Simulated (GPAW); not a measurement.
Entries from a set of simulations; values are calculated unless marked as measured.

**Zn K ELNES/XANES of Al2ZnSe4 (I-4) from DFT**

The structure is tetragonal, space group I-4 (No. 82). The conventional cell has a = 5.503 Å, b = 5.503 Å, c = 10.900 Å, α = 90.00°, β = 90.00°, γ = 90.00°. Nearest to Se lie 2 Al at 2.38 Å and 1 Zn at 2.44 Å. Zn has 4 Se at 2.44 Å nearest. Al has 4 Se at 2.38 Å nearest. Nearest to Al lie 4 Se at 2.38 Å. Farther neighbours and most contacts between anions are not listed.

* method: X-ray absorption from dipole matrix elements to empty bands, plane-wave PAW LDA (and 1 further level or step)
* program: GPAW 26.7.0
* settings of one run: absorber element Zn, edge K, core hole FCH, cutoff 430 eV, 4×4×4 k-mesh, smearing width 0.02 eV, charge keyword 0 e, hole distance 5.503 Å, k mesh spectrum 4×4×4, empty bands 101, core width tabulated 1.67 eV
* cost: 6 runs, 4.7 min in all on 2 MPI ranks of Arm Neoverse V2, shared host (the runs of this entry)
* notes: The script folds with a Gaussian, whereas the core hole’s own line is a Lorentzian, so the onset is too steep and the first peak too high. The holes are only 5.5 Å apart, so the shape is probably not converged with cell size; no larger cell was run here. The mesh is coarse (0.32 Å⁻¹ between points), so small maxima may be mesh ripples. The structure is a published determination, not relaxed.
* absorber and edge: Zn K, atom 5 of the ground-state input (counted from 1)
* surroundings: 4 Se at 2.44 Å (tetrahedral, site symmetry -4)
* highest intensity below 24 eV: 4.6 eV above the zero, height 2.13
* photon energy of the zero, with the added terms: 9641.7 eV (raw 9672.5 eV; LDA puts this hole about 19 eV below PBE, itself good to a few eV)

The Zn K edge of atom 5, with 4 Se at 2.44 Å (tetrahedral, site symmetry -4), has its highest intensity of the first 24 eV at 4.6 eV above the zero, near 9646 eV in photon energy (LDA puts this hole about 19 eV below PBE, itself good to a few eV), 2.1 times the mean level of the first 20 eV (Gaussian full width 1.67 eV up to 4 eV, rising linearly to 3.5 eV at 25 eV). Changing the core hole to XCH alters the shape by 3 % r.m.s., so the result is insensitive to this choice.

[Hosts, paths, dates, database ids (printed as entryN), source tags and the programs' standing remarks are cut or masked in the printed files.]

[Lists of maxima count a maximum above −3 eV only where it reaches 4 % of the highest in the window and stands out from its surroundings by 2 % of it (1.5 % where it reaches 55 %); shoulders and weaker maxima are passed over, and of the rest the first, up to two pre-edge ones and the few strongest are named.]
